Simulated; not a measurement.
# Band gap of BaTiO3 (Barioperovskite) from density functionals to GW

Aim: the gap of BaTiO3 (Barioperovskite) at several levels of theory on one structure, with the time that each takes.

Calculated with an electronic-structure code; density functionals, hybrids and G0W0, plane waves, PAW.

This is a report of a sequence of runs, with most program output left out.

In doubt: masses and optical values from hybrid runs of this build are listed as unsure (step 8), which bears on the screening that GW takes from such a start.

**1. The structure**

It takes space group Amm2 (No. 38, orthorhombic). Conventional cell: a = 3.986 Å, b = 5.674 Å, c = 5.690 Å, α = 90.00°, β = 90.00°, γ = 90.00°. Nearest to Ba lie 12 O at 2.77 to 2.92 Å. Nearest to Ti lie 6 O at 1.93 to 2.09 Å. O has 2 Ti at 2.00 Å and 4 Ba at 2.77 to 2.92 Å nearest. O has 2 Ti at 1.93 to 2.09 Å and 4 Ba at 2.81 to 2.84 Å nearest. Farther neighbours and most contacts between anions are not listed.

The cell and positions come from the Crystallography Open Database and are kept as given unless a step says otherwise. Spin-orbit coupling is left out unless a step names it. The default PAW set here is soft_1. Its files were made with PBE; for other functionals the partial waves and projectors stay those of PBE.

**2. LDA on the 6×6×6 mesh**

Levels along a band path, at the cheap level, show where the edges lie and whether the meshes to come will hold them.

This step: DFT, LDA, plane waves, PAW.

The input, input.yaml:

```yaml
crystal:
  lattice:
    - [3.9855, 0.0, 0.0]
    - [0.0, 2.8369, 2.84515]
    - [0.0, -2.8369, 2.84515]
  atoms:
    - { symbol: Ba, position: [0.0, 0.0, 0.0] }
    - { symbol: Ti, position: [0.5, 0.5124, 0.5124] }
    - { symbol: O, position: [0.0, 0.4874, 0.4874] }
    - { symbol: O, position: [0.5, 0.50524, 0.99184] }
    - { symbol: O, position: [0.5, 0.99184, 0.50524] }
kpoints:
  mp_grid: { grid: [6, 6, 6] }
  band_path:
    path:
      - [[0.0, 0.0, 0.0], [0.0, 0.5, 0.5], [0.0, 0.50144773, 0.49855227]]
      - [[0.0, 0.49855227, -0.49855227], [0.0, 0.0, 0.0], [0.5, 0.0, 0.0], [0.5, 0.49855227, -0.49855227]]
      - [[0.5, 0.50144773, 0.49855227], [0.5, 0.5, 0.5], [0.0, 0.5, 0.5]]
      - [[0.0, 0.0, 0.0], [0.0, 0.5, 0.0], [0.5, 0.5, 0.0], [0.5, 0.0, 0.0], [0.5, 0.5, 0.5]]
    npoints: 10
hamiltonian:
  xc: lda
  pseudopotentials: { kind: paw, paw: { folder: "./paw" } }
scf:
  occupations: { method: fermi_dirac, width: 0.02 }
  n_extra_bands: 5
output:
  eigenvalues: true
  write_density: true
  write_potential: true
  elf: true
  volumetric_format: npy
```

Command:

```
$ dft run input.yaml --threads 3 --pin off --max-ram 92160MiB --backend cuda --events-out ev --progress --plain --runs-dir out --devices 1 --max-vram 13GiB
```

Elapsed: 21 s, on 1 × NVIDIA H100 80GB HBM3 (shared by 6 runs) with 3 threads of AMD EPYC 7R13 (Zen 3), shared host; peak memory 0.92 GiB.

This step gave:

* filled bands: 20
* gap: 1.830 eV
* valence top at: A_0
* conduction bottom at: Γ
* least direct gap: 1.988 eV

The gap is indirect, with the least direct gap 0.16 eV higher.

**3. LDA+SOC on the 6×6×6 mesh**

The many-body steps leave out spin-orbit coupling, so its effect is taken from a two-component run, with twice the bands.

This step: DFT, LDA with spin-orbit coupling, plane waves, PAW.

input.yaml, the sections that differ from step 2:

```yaml
kpoints:
  mp_grid: { grid: [6, 6, 6] }
  band_path:
    path:
      - [0.0, 0.0, 0.0]
      - [0.0, 0.5, 0.5]
      - [0.5, 0.0, 0.0]
      - [0.5, 0.49855227, -0.49855227]
      - [0.5, 0.50144773, 0.49855227]
    npoints: 1
hamiltonian:
  xc: lda
  pseudopotentials: { kind: paw_fr, paw: { folder: "./paw" } }
scf:
  occupations: { method: fixed }
  n_extra_bands: 10
magnetization:
  noncollinear: true
  spin_orbit: true
# crystal, output: as in step 2
```

Elapsed: 19 s, on 1 × NVIDIA H100 80GB HBM3 (shared by 6 runs) with 3 threads; peak memory 1.1 GiB; 8.7 s of CPU time.

Numbers from this step:

* gap: 1.825 eV
* valence top at: A_0
* conduction bottom at: Γ
* least direct gap: 1.953 eV

The gap is that of LDA.

**4. r2SCAN on the 6×6×6 mesh**

r2SCAN sits between gradient functionals and hybrids in what it does to gaps, at little more than semilocal cost.

This step: DFT, r2SCAN, plane waves, PAW.

input.yaml, the sections that differ from step 3:

```yaml
hamiltonian:
  xc: r2scan
  pseudopotentials: { kind: paw, paw: { folder: "./paw" } }
scf:
  occupations: { method: fixed }
  n_extra_bands: 5
output:
  eigenvalues: true
# crystal, kpoints: as in step 3
# magnetization: removed
```

Elapsed: 16 s, on 1 × NVIDIA H100 80GB HBM3 (shared by 6 runs) with 3 threads; peak memory 0.97 GiB.

This step gave:

| Quantity | Value |
| --- | --- |
| gap | 2.268 eV |
| valence top at | A_0 |
| conduction bottom at | Γ |
| least direct gap | 2.442 eV |

The gap stands +0.44 eV against LDA.

**5. HSE06 on the 4×4×4 mesh**

The screened hybrid is the usual rung above semilocal functionals: a quarter of exact exchange, cut off beyond a few ångström.

This step: DFT, HSE06, plane waves, PAW.

input.yaml, as its differences from that of step 4:

```diff
@@ -12,3 +12,3 @@
 kpoints:
-  mp_grid: { grid: [6, 6, 6] }
+  mp_grid: { grid: [4, 4, 4] }
   band_path:
@@ -22,3 +22,3 @@
 hamiltonian:
-  xc: r2scan
+  xc: hse06
   pseudopotentials: { kind: paw, paw: { folder: "./paw" } }
```

Elapsed: 33 s, on 1 × NVIDIA H100 80GB HBM3 (shared by 6 runs) with 3 threads; peak memory 1.2 GiB.

Numbers from this step:

| Quantity | Value |
| --- | --- |
| gap | 3.313 eV |
| valence top at | A_0 |
| conduction bottom at | Γ |
| least direct gap | 3.470 eV |

The gap stands +1.48 eV against LDA.

**6. PBE0 on the 4×4×4 mesh**

PBE0 differs from HSE06 by long-range exchange, so the pair shows what that tail is worth.

This step: DFT, PBE0, plane waves, PAW.

input.yaml, as its differences from that of step 5:

```diff
@@ -22,3 +22,3 @@
 hamiltonian:
-  xc: hse06
+  xc: pbe0
   pseudopotentials: { kind: paw, paw: { folder: "./paw" } }
```

It took 27 s on 1 × NVIDIA H100 80GB HBM3 (shared by 6 runs) with 3 threads; peak memory 1.2 GiB; 16 s of CPU time.

This step gave:

```
gap                  : 4.060 eV
valence top at       : A_0
conduction bottom at : Γ
least direct gap     : 4.203 eV
```

The gap stands +2.23 eV against LDA.

**7. G0W0@LDA, 4×4×4 mesh, 509 empty bands, screening to 230 eV**

G0W0 replaces the xc potential by the self-energy, built once from these orbitals. Only a window of levels is corrected, while the sums run over the empty bands that the input names.

This step: G0W0 on LDA, plane waves, PAW.

The input, input.yaml:

```yaml
crystal:
  lattice:
    - [3.9855, 0.0, 0.0]
    - [0.0, 2.8369, 2.84515]
    - [0.0, -2.8369, 2.84515]
  atoms:
    - { symbol: Ba, position: [0.0, 0.0, 0.0] }
    - { symbol: Ti, position: [0.5, 0.5124, 0.5124] }
    - { symbol: O, position: [0.0, 0.4874, 0.4874] }
    - { symbol: O, position: [0.5, 0.50524, 0.99184] }
    - { symbol: O, position: [0.5, 0.99184, 0.50524] }
kpoints:
  mp_grid: { grid: [4, 4, 4] }
hamiltonian:
  xc: lda
  pseudopotentials: { kind: paw, paw: { folder: "./paw" } }
scf:
  occupations: { method: fixed }
gw:
  n_empty_bands: 509
  ecut_chi: 230.0
  qp_bands: [v2, c2]
  qp_kpoints: band_edges
  screening: { model: contour_deformation }
```

Elapsed: 42 s, on 1 × NVIDIA H100 80GB HBM3 (shared by 6 runs) with 3 threads; peak memory 2.1 GiB.

Numbers from this step:

```yaml
bands_summed: 529
rpa_eps_infinity_on_this_mesh_eigenvalues: 6.482, 6.547, 6.609
plane_waves_in_the_screening_matrix: 485
g0w0_gap_on_the_mesh: 3.463 eV
k_of_the_valence_top: -0.5, -0.5, -0.5
k_of_the_conduction_bottom: 0, 0, 0
starting_gap_on_the_mesh: 1.822 eV
least_direct_g0w0_gap_on_the_computed_points: 3.630 eV
```

The gap on the mesh goes from 1.82 eV to 3.46 eV, a correction of +1.64 eV. Between the two edge states, bare exchange in place of the xc potential would open the gap by 12.80 eV, and correlation takes back 11.16 eV.

**8. G0W0@HSE06, 4×4×4 mesh, 236 empty bands, screening to 138 eV**

The same correction from a different start measures what one shot leaves open. Bands and cutoff are not those of the step before, so part of the change comes from them.

This step: G0W0 on HSE06, plane waves, PAW.

input.yaml, as its differences from that of step 7:

```diff
@@ -14,3 +14,3 @@
 hamiltonian:
-  xc: lda
+  xc: hse06
   pseudopotentials: { kind: paw, paw: { folder: "./paw" } }
@@ -19,4 +19,4 @@
 gw:
-  n_empty_bands: 509
-  ecut_chi: 230.0
+  n_empty_bands: 236
+  ecut_chi: 138
   qp_bands: [v2, c2]
```

It took 63 s on 1 × NVIDIA H100 80GB HBM3 (shared by 6 runs) with 3 threads; peak memory 1.6 GiB.

This step gave:

```
bands summed                                 : 256
RPA ε∞ on this mesh (eigenvalues)            : 4.616, 4.653, 4.676
plane waves in the screening matrix          : 251
G0W0 gap on the mesh                         : 3.597 eV
k of the valence top                         : -0.5, -0.5, -0.5
k of the conduction bottom                   : 0, 0, 0
starting gap on the mesh                     : 3.313 eV
least direct G0W0 gap on the computed points : 3.787 eV
```

Against the run with 4×4×4 mesh, 509 empty bands, screening to 230 eV on LDA, the gap moves by +0.13 eV, while the start moved by +1.49 eV.

**9. G0W0@r2SCAN, 4×4×4 mesh, 236 empty bands, screening to 138 eV**

This step: G0W0 on r2SCAN, plane waves, PAW.

input.yaml, as its differences from that of step 8:

```diff
@@ -14,3 +14,3 @@
 hamiltonian:
-  xc: hse06
+  xc: r2scan
   pseudopotentials: { kind: paw, paw: { folder: "./paw" } }
```

Wall time 30 s (1 × NVIDIA H100 80GB HBM3 (shared by 6 runs) with 3 threads); peak memory 1.5 GiB; 19 s of CPU time.

This step gave:

| Item | Value |
| --- | --- |
| bands summed | 256 |
| RPA ε∞ on this mesh (eigenvalues) | 5.578, 5.631, 5.672 |
| plane waves in the screening matrix | 251 |
| G0W0 gap on the mesh | 3.303 eV |
| k of the valence top | -0.5, -0.5, -0.5 |
| k of the conduction bottom | 0, 0, 0 |
| starting gap on the mesh | 2.259 eV |
| least direct G0W0 gap on the computed points | 3.486 eV |

Against the run with 4×4×4 mesh, 236 empty bands, screening to 138 eV on HSE06, the gap moves by −0.29 eV, while the start moved by −1.05 eV.

**10. All levels together**

Times are wall times on 1 × NVIDIA H100 80GB HBM3 (shared by 6 runs) with 3 threads of AMD EPYC 7R13 (Zen 3), shared host, good to a factor of about two. G0W0 rows are gaps on the mesh, lowered by the amount that the mesh misses the start's edges, a rough step that assumes the same correction there, and left as they are where G0W0 moved an edge. Each GW time includes its own self-consistent start, and the row with a band path holds that path's cost.

| level | mesh | empty bands, cutoff | gap (eV) | least direct gap (eV) | time |
| --- | --- | --- | --- | --- | --- |
| LDA | 6×6×6 | - | 1.83 | 1.99 | 21 s |
| LDA+SOC | 6×6×6 | - | 1.83 | 1.95 | 19 s |
| r2SCAN | 6×6×6 | - | 2.27 | 2.44 | 16 s |
| HSE06 | 4×4×4 | - | 3.31 | 3.47 | 33 s |
| PBE0 | 4×4×4 | - | 4.06 | 4.20 | 27 s |
| G0W0@LDA | 4×4×4 | 509, 230 eV | 3.46 | - | 42 s |
| G0W0@HSE06 | 4×4×4 | 236, 138 eV | 3.60 | - | 63 s |
| G0W0@r2SCAN | 4×4×4 | 236, 138 eV | 3.30 | - | 30 s |

**11. What came out**

```json
{"LDA": "1.83 eV", "LDA+SOC": "1.83 eV", "r2SCAN": "2.27 eV", "HSE06": "3.31 eV", "PBE0": "4.06 eV", "G0W0@LDA": "3.46 eV (529 bands)", "G0W0@HSE06": "3.60 eV (256 bands)", "G0W0@r2SCAN": "3.30 eV (256 bands)", "how G0W0 is read": "gap on the mesh, lowered by the amount that the mesh misses the start's edges, a rough step that assumes the same correction there", "known limits": "not at the basis limit; no spin-orbit coupling; coarse k mesh"}
```

**Reading.** The lowest rung within 0.25 eV of G0W0@LDA is HSE06 (3.31 eV), though that yardstick moves with the start of G0W0. Of the functionals, HSE06 lies nearest G0W0@LDA (−0.15 eV). The G0W0 values span 0.29 eV over their starting points, which themselves span 1.49 eV. PBE0 lies 0.75 eV above HSE06, from the long-range exchange that HSE06 screens away. Spin-orbit coupling changes the LDA gap by −0.004 eV; only rows marked SOC hold it. The G0W0 rows differ in bands and cutoff, so their differences hold a basis part of either sign. Bands and cutoff are finite, so the gap is not at the basis limit. The miss can reach some tenths of an eV and take either sign; the mesh is an error of its own. The 4×4×4 mesh is coarse for this cell (its supercell is 16 Å along the shortest edge). The RPA ε∞ on it, from the LDA start, is 6.48, 6.55 and 6.61; such meshes misread the long-range screening, most where the gap is narrow.

[Paths, hosts, dates, memory and timing lines, banners, echoed tables and standing remarks are left out of the program output.]

[Logs are printed without paths, hosts, clocks, repeated set-up lines and the standing remarks that a program may print on its own settings, such as how far it seeks lower states.]

[Runs of the session that timed out or met a known fault of the program may be left out.]

[Cells called generated may have been cut or substituted from an entry of the Crystallography Open Database or the Materials Project.]

[Hosts, paths, dates, database ids (printed as entryN), source tags and the programs' standing remarks are cut or masked in the printed files.]
